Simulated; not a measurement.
# Ga_i (6-fold void) (+2) in a 72-atom cell of GaN (P6_3mc), part 2 of 2

One charge state (+2) of a self-interstitial in GaN (P6_3mc), run in a cell of 72 host atoms with 1 Ga put in.

Plane-wave PAW DFT, r2SCAN and HSE06; relaxation and single points of a defect supercell at fixed charge in a uniform background.

So far: The starting structure; Relaxing the atoms, r2SCAN.

**3. Levels and charges at this geometry**

Level of this step: plane-wave PAW DFT, r2SCAN; single point of a supercell at fixed charge in a uniform background.

The relaxed structure is kept and the sampling changed to a 2×2×2 shifted mesh. This run also reports how far each state near the gap is spread, and the spin density at the nuclei.

The sampling is now a 2×2×2 shifted mesh.

qp2_M1.semi/input.yaml

```yaml
crystal:
  checkpoint: "../qp2_M1.relax.run"
  host: checkpoint
total_charge: 2
basis:
  ecutwfc: 500
  xc_grid: 2
hamiltonian:
  xc: r2scan
kpoints:
  mp_grid: { grid: [2, 2, 2], shift: [0.5, 0.5, 0.5] }
magnetization:
  spin_polarized: true
  initial_magnetization: 1
  spin_locking: { lock_magnetization: hard }
scf:
  occupations: { method: fixed }
  max_iter: 60
output:
  forces: true
  charged_corrections:
    epsilon: [5.84, 5.84, 6.02]
    static_epsilon: [10.1, 10.1, 11.18]
    defect_position: [0.666667, 0.666667, 0.09375]
  eigenvalues: true
  eigenstates: { localisation: true }
  efg: {}
checkpoint:
  read: "../qp2_M1.relax.run"
  write: "../qp2_M1.semi.run"
  compress: false
  write_wavefunctions: false
  write_every: 100000
```

Launch:

```
dft run input.yaml --threads 32 --pin off --max-ram 84787MiB --backend cuda --events-out ev --progress --plain --runs-dir out --max-vram 78GiB
```

Numbers of over 12 decimals in the logs are rounded to 6 here.

What it wrote:

```text
[...]
crystal.checkpoint: the structure is that of <dir>, a `relax` run, at its step 6: its result, under r2scan at a charge of 2 e; 73 atoms read, 0 with a starting moment; crystal.structure_sha256 for this input is
[...]
device memory: the entry about to start is reckoned to put 25.4 GiB on a device that reports 172.9 GiB free (of which the cap on the GPU budget leaves the run 78.0 GiB)
GPU FFT provider: cuFFT
GPU libraries: cuBLAS 13.8.1, cuFFT 12.4.0, cuSOLVER 12.3.2
GPU matrix products: emulated (plane waves: as basis.precision tells), large ones in fixed point in workspaces of 1.00 GiB
Crystal: 73 atoms, lattice volume = 818.710 Å³
Basis set: ecut = 500 eV, 20899 PW (Γ), exchange–correlation on 144×144×160 points (8 copies of the dense FFT grid, shifted against one another)
Bands: 403, of which v1, the nominal top of the filled ones, is band 330 counted from 1 (329 counted from 0)
Symmetry: 1 space group operations
[...]
k-points: 4 of 8 (time reversal used)
[...]
Stability of the state it starts from, as read at its close in the collinear treatment: not read, because the mixer in use, unlike msr1, does not test its closes by its own steps (another_mixer); its run was given moments
Starting moments: Σ|m| = 1 μB on 73 of 73 sites; this step starts from the density that it was given
[...]
GPU buffer pool allocated for 414720 grid points (all kernels)
GPU transforms: local potential: pruned to the plane-wave sphere, on 72×72×75; band sums: pruned to the plane-wave sphere, on 72×72×80
[...]
SCF iter   9: F=-154156.359437 eV  HF=-154156.359437 eV  |Δ(HF+E_count)|=   2.10e-8  Δρ=2.13e-6 (↑2.12e-6 ↓2.13e-6)  dr2=7.98e-8  dr2_τ=5.65e-10  dr2_m=3.94e-10  M=1.000 μB ∫|m|=1.221 μB  Hψ=14706
SCF 1 converged in 9 iterations: F = -154156.359437 eV  dr2 = 7.98e-8
[...]
this state was not tested for a lower state beside it, because the mixer in use, unlike msr1, does not test its closes by its own steps (another_mixer; see scf.mixing.algorithm and scf.lower_state_search)
SCF converged after 9 iterations
Magnetization: 1.0000 μB (330.0000 up, 329.0000 down)
Absolute magnetization: 1.1925 μB (∫|ρ↑−ρ↓|, with the PAW one-centre terms)
[...]
Per-site moments (μB) at R_I (Å): [(-2.2688182012062815e-5, 0.798831), (0.000331882, 0.801038), (0.000932228, 0.800385), [... 6 left out ...]
Free energy (F): -154156.359437 eV
[...]
Internal energy: -154156.359437 eV  (E = F + TS)
E sigma→0 (E₀):  -154156.359437 eV
Fermi energy:    11.664708 (↑ 11.664708, ↓ 9.656355) eV
[...]
--- Forces (eV/Å), atoms counted from 1 ---
  atom   1  Ga    -0.02006605     0.01019135     0.00294945
  atom   2  Ga     0.00942075    -0.00757780     0.00032263
  [... 4 atoms left out ...]
  [... 67 more lines of this table ...]
  max |Σ_I F_I| component: 7.08e-4 eV/Å
--- PAW observables at the nuclei: V_zz in 10²¹ V/m², potentials from the cell's mean, atoms counted from 1 ---
  [...]
F Makov-Payne    = n/a  (the rows are of the electrons' constant alone; dft place-levels tells what screens the charge)
[...]
--- Band table (eV; the first three rows and the last of 8) ---
[...]
```

The job ended after 8.8 s (1 × NVIDIA GB200 with 32 threads of Arm Neoverse V2, shared host; peak memory 2.6 GiB; 2.1 min of CPU time).

Under r2SCAN at a 2×2×2 shifted mesh the largest force component on this structure is 0.09 eV/Å.

States next to the filling edge at the first k-point, on the run's own zero (eigenstates.tsv). The participation number counts the atoms that a state is spread over, of 73; bands count from 0.

```
spin  band  energy (eV)  occupation  participation  largest share on  share
down   323        9.106        1.00           41.0               N72   0.05
down   324        9.140        1.00           41.6               N48   0.05
down   325        9.180        1.00           44.3               N64   0.05
down   326        9.200        1.00           39.3               N48   0.04
down   327        9.415        1.00           46.4                N7   0.03
down   328        9.466        1.00           40.4                N8   0.04
down   329       12.585        0.00           10.1              Ga73   0.26
down   330       13.700        0.00           64.9              Ga73   0.03
down   331       14.212        0.00           47.1               N68   0.05
down   332       14.351        0.00           51.5               N60   0.05
down   333       14.488        0.00           62.3              Ga41   0.04
  up   324        9.122        1.00           40.0               N48   0.06
  up   325        9.152        1.00           43.6               N64   0.05
  up   326        9.184        1.00           39.0               N48   0.04
  up   327        9.394        1.00           45.2                N7   0.04
  up   328        9.451        1.00           39.5                N8   0.05
  up   329       11.665        1.00            9.0              Ga73   0.28
  up   330       13.628        0.00           65.2               N36   0.03
  up   331       14.120        0.00           42.5              Ga70   0.05
  up   332       14.269        0.00           42.9               N60   0.06
  up   333       14.451        0.00           61.4              Ga41   0.03
  up   334       14.558        0.00           55.4               N60   0.05
```

Under r2SCAN at the first k-point of a 2×2×2 shifted mesh, the highest filled state is spin up, spread over 9 of 73 atoms, and the lowest empty one, 0.92 eV above it, is spin down, spread over 10 of 73 atoms.

The largest moments in the atoms' spheres: Ga73 0.11, N47 0.07, N71 0.07, N39 0.07, N68 0.06, N60 0.06 μB.

Isotropic hyperfine couplings from the contact spin densities (Fermi contact term with core polarisation, no dipolar part), the largest:

```
atom  isotope  distance from the centre (Å)  contact spin density (e/Å³)  A (MHz)
Ga73     69Ga                          0.29                         25.2   4023.4
 Ga9     69Ga                          4.04                        0.702    111.9
Ga49     69Ga                          4.05                        0.696    111.0
Ga57     69Ga                          4.05                        0.693    110.5
Ga70     69Ga                          2.25                       -0.525    -83.6
Ga38     69Ga                          2.25                       -0.524    -83.6
Ga62     69Ga                          2.25                       -0.515    -82.1
 N68      14N                          2.09                        0.738     35.3
 N60      14N                          2.09                        0.737     35.3
 N36      14N                          2.09                        0.735     35.2
```

**4. Relaxation, HSE06**

A change of functional changes the forces, most of all where a carrier localises, so the structure is relaxed again under HSE06.

The sampling is now one point at (¼, ¼, ¼).

qp2_M1.hrelax/input.yaml

```yaml
crystal:
  checkpoint: "../qp2_M1.relax.run"
  host: checkpoint
total_charge: 2
basis:
  ecutwfc: 420
  xc_grid: 2
hamiltonian:
  xc: hse06
kpoints:
  mp_grid: { grid: [1, 1, 1], shift: [0.25, 0.25, 0.25] }
magnetization:
  spin_polarized: true
  initial_magnetization: 1
  spin_locking: { lock_magnetization: hard }
scf:
  occupations: { method: fixed }
  max_iter: 60
output:
  forces: true
  charged_corrections:
    epsilon: [5.84, 5.84, 6.02]
    static_epsilon: [10.1, 10.1, 11.18]
    defect_position: [0.666667, 0.666667, 0.09375]
relax:
  f_tol: 0.03
  max_steps: 40
  escape_saddle: false
checkpoint:
  write: "../qp2_M1.hrelax.run"
  compress: false
  write_wavefunctions: true
  write_every: 100000
```

What it wrote:

```text
[...]
Warning: kpoints.mp_grid.shift: disabling space-group detection — at a shift other than 0 and half a step a hybrid functional's run that is held to the crystal's symmetry can end above its lowest state, and by default nothing tells of it, so the full k-mesh [...]
[...]
exact exchange: scf.exx.singularity resolves to wigner_seitz, which cuts the screened interaction at the faces of the exchange supercell's Wigner-Seitz cell, so that each pair interacts once, at the shortest of its separations (the periodic images that this [...]
[...]
davidson cushion auto → on  (no smearing: the cushion is to keep the highest requested band from converging to the state above it; pin scf.eigensolver.cushion to override)
[...]
Crystal: 73 atoms, lattice volume = 818.710 Å³
Basis set: ecut = 420 eV, 15995 PW (Γ), exchange–correlation on 128×128×144 points (8 copies of the dense FFT grid, shifted against one another)
[...]
Free energy (F): -153863.945392 eV
[...]
Internal energy: -153863.945392 eV  (E = F + TS)
E sigma→0 (E₀):  -153863.945392 eV
Fermi energy:    11.437787 (↑ 11.437787, ↓ 8.842965) eV
[...]
--- Forces (eV/Å), atoms counted from 1 ---
  atom   1  Ga    -0.00072497     0.00042665    -0.00562950
  atom   2  Ga     0.00109771    -0.00055767    -0.00452799
  [... 4 atoms left out ...]
  [... 67 more lines of this table ...]
  max |Σ_I F_I| component: 5.34e-3 eV/Å
[...]
--- Band table (eV) ---
[...]
guard bands above this table: 37 of the run's 403 bands. The solve was not asked for them (output.publish_guard_bands: true or output.eigenvalues: true publishes all)
--- Relaxed structure (3 steps of the walk, 3 accepted, 0 SCFs on fresh bases) ---
  F+E_penalty+E_count = -153863.94539213 eV   max|allowed force component| = 1.737e-2 eV/Å
  atoms:
    - { symbol: Ga, position: [0.222479, 0.111010, 0.250279] }
    - { symbol: Ga, position: [0.111411, 0.222090, 0.498966] }
    [... 4 atoms left out ...]
  [... 67 more lines of this table ...]
[key lines of the parts left out:]
Magnetization: 1.0000 μB (330.0000 up, 329.0000 down)
```

It took 25 s on 1 × NVIDIA GB200 with 32 threads; peak memory 3 GiB; 2 min of CPU time.

Relaxation path:

```
step  energy less that of the first step (eV)  largest force component (eV/Å)
   1                                   0.0000                          0.1473
   2                                  -0.0026                          0.0598
   3                                  -0.0031                          0.0174
```

The largest force component ends at 0.0174 eV/Å, within the tolerance of 0.03 eV/Å. The energy fell by 0.00 eV.

Neighbours of Ga73 at the end:

```
atom  distance (Å)
 N68         1.952
 N36         1.953
 N60         1.954
Ga62         2.418
Ga70         2.419
Ga38         2.420
Ga41         2.498
Ga65         2.502
Ga33         2.503
```

**5. Single point on the relaxed structure**

This run also reports how far each state near the gap is spread, and the spin density at the nuclei.

qp2_M1.hyb/input.yaml

```yaml
crystal:
  checkpoint: "../qp2_M1.hrelax.run"
  host: checkpoint
total_charge: 2
basis:
  ecutwfc: 420
  xc_grid: 2
hamiltonian:
  xc: hse06
kpoints:
  mp_grid: { grid: [1, 1, 1], shift: [0.25, 0.25, 0.25] }
magnetization:
  spin_polarized: true
  initial_magnetization: 1
  spin_locking: { lock_magnetization: hard }
scf:
  occupations: { method: fixed }
  max_iter: 60
output:
  forces: true
  charged_corrections:
    epsilon: [5.84, 5.84, 6.02]
    static_epsilon: [10.1, 10.1, 11.18]
    defect_position: [0.666667, 0.666667, 0.09375]
  eigenvalues: true
  eigenstates: { localisation: true }
  efg: {}
checkpoint:
  read: "../qp2_M1.hrelax.run"
  write: "../qp2_M1.hyb.run"
  compress: false
  write_wavefunctions: false
  write_every: 100000
```

What it wrote:

```text
[...]
Crystal: 73 atoms, lattice volume = 818.710 Å³
Basis set: ecut = 420 eV, 15995 PW (Γ), exchange–correlation on 128×128×144 points (8 copies of the dense FFT grid, shifted against one another)
Bands: 403, of which v1, the nominal top of the filled ones, is band 330 counted from 1 (329 counted from 0)
Symmetry: 1 space group operations
k-points: 1
[...]
Exchange kernel: α = 0.2500, screened, ω = 0.2079 Å⁻¹, Wigner–Seitz truncation, v(0) = 874.3708 eV·Å³, q-mesh 1×1×1, nearest image of the exchange supercell L = 9.55 Å, pair-density grid 45×45×50, without the augmentation charges, whose exchange is taken in [...]
Frozen-core exchange: fock
[...]
SCF iter   2: F=-153863.945392 eV  HF=-153863.945392 eV  |Δ(HF+E_count)|=   3.73e-8  Δρ=6.54e-7 (↑6.11e-7 ↓6.54e-7)  dr2=1.18e-8  dr2_m=9.37e-10  M=1.000 μB ∫|m|=1.206 μB  Hψ=1978
[...]
SCF 2 converged in 4 iterations: F = -153863.945392 eV  dr2 = 1.66e-10
[...]
Magnetization: 1.0000 μB (330.0000 up, 329.0000 down)
Absolute magnetization: 1.1754 μB (∫|ρ↑−ρ↓|, with the PAW one-centre terms)
[...]
Per-site moments (μB) at R_I (Å): [(-7.23270278718593e-5, 0.798795), (0.000122375, 0.800843), (0.000318762, 0.800615), [... 6 left out ...]
Free energy (F): -153863.945392 eV
[...]
Internal energy: -153863.945392 eV  (E = F + TS)
E sigma→0 (E₀):  -153863.945392 eV
Fermi energy:    11.437800 (↑ 11.437800, ↓ 8.842937) eV
[...]
--- Forces (eV/Å), atoms counted from 1 ---
  atom   1  Ga    -0.00063142     0.00038266    -0.00581245
  atom   2  Ga     0.00134570    -0.00070117    -0.00473867
  [... 4 atoms left out ...]
  [... 67 more lines of this table ...]
  max |Σ_I F_I| component: 7.45e-5 eV/Å
[...]
--- Band table (eV) ---
[...]
```

The job ended after 18 s (1 × NVIDIA GB200 with 32 threads; peak memory 2.9 GiB; 3.1 min of CPU time).

Under HSE06 at one point at (¼, ¼, ¼), the highest filled state is spin up, spread over 8 of 73 atoms, and the lowest empty one, 1.49 eV above it, is spin down, spread over 10 of 73 atoms.

The largest moments in the atoms' spheres: Ga73 0.12, N39 0.07, N71 0.07, N47 0.07, N68 0.06, N36 0.06 μB.

Isotropic hyperfine couplings from the contact spin densities (Fermi contact term with core polarisation, no dipolar part), the largest:

```
atom  isotope  distance from the centre (Å)  contact spin density (e/Å³)  A (MHz)
Ga73     69Ga                          0.29                         25.9   4127.0
Ga57     69Ga                          4.05                        0.594     94.7
Ga62     69Ga                          2.25                       -0.559    -89.1
Ga38     69Ga                          2.25                       -0.477    -76.0
Ga70     69Ga                          2.25                       -0.474    -75.6
```

**6. Results**

- charge: +2
- total moment: 1.00 μB, locked in the input
- energy gained in the first finished relaxation of this state as set up: 5.16 eV, from the start as set up
- largest displacement from the places given at the start (HSE06): 0.29 Å, counted against the far atoms
- neighbours of Ga73 (HSE06): N 1.95, N 1.95, N 1.95, Ga 2.42, Ga 2.42, Ga 2.42 Å
- highest filled state at the first k-point (r2SCAN, 2×2×2 shifted mesh): spin up, spread over 9 of 73 atoms
- lowest empty state at the first k-point (r2SCAN, 2×2×2 shifted mesh): 0.92 eV above it, spin down, spread over 10 of 73 atoms
- largest moment in an atom's sphere (r2SCAN, 2×2×2 shifted mesh): 0.11 μB on Ga73, 0.3 Å from the centre
- largest contact hyperfine coupling (r2SCAN, 2×2×2 shifted mesh): 4023 MHz (69Ga, Ga73)
- highest filled state at the first k-point (HSE06, one point at (¼, ¼, ¼)): spin up, spread over 8 of 73 atoms
- lowest empty state at the first k-point (HSE06, one point at (¼, ¼, ¼)): 1.49 eV above it, spin down, spread over 10 of 73 atoms
- largest moment in an atom's sphere (HSE06, one point at (¼, ¼, ¼)): 0.12 μB on Ga73, 0.3 Å from the centre
- largest contact hyperfine coupling (HSE06, one point at (¼, ¼, ¼)): 4127 MHz (69Ga, Ga73)

At charge +2 the cell relaxes by 5.16 eV from its start (a figure that depends in part on that start) in its first finished relaxation; after the last one (HSE06) atoms stand up to 0.29 Å from the places given at the start; at the first k-point (r2SCAN, 2×2×2 shifted mesh) the highest filled state is spread over 9 of 73 atoms and the lowest empty one lies 0.92 eV above it. The energy fell by 5.164 eV from the randomly displaced start; against the sites as typed, Ga73 ends farthest off, by 0.29 Å, once the mean shift is taken out. Under HSE06, from the first step to the last the energy fell by 0.003 eV, and the largest move was 0.006 Å (N47). What this leaves open (HSE06 results): one k-point off the zone centre stands for the whole zone.

[Logs are printed without paths, hosts, clocks, repeated set-up lines and the standing remarks that a program may print on its own settings, such as how far it seeks lower states.]

[Hosts, paths, dates, database ids (printed as entryN), source tags and the programs' standing remarks are cut or masked in the printed files.]

[A defect's name tells the site on which it was built; relaxed atoms can leave that site.]

[For some hosts the program warned that the k-mesh of the response run may be too coarse for force constants and the static dielectric constant; such warnings are not shown here.]
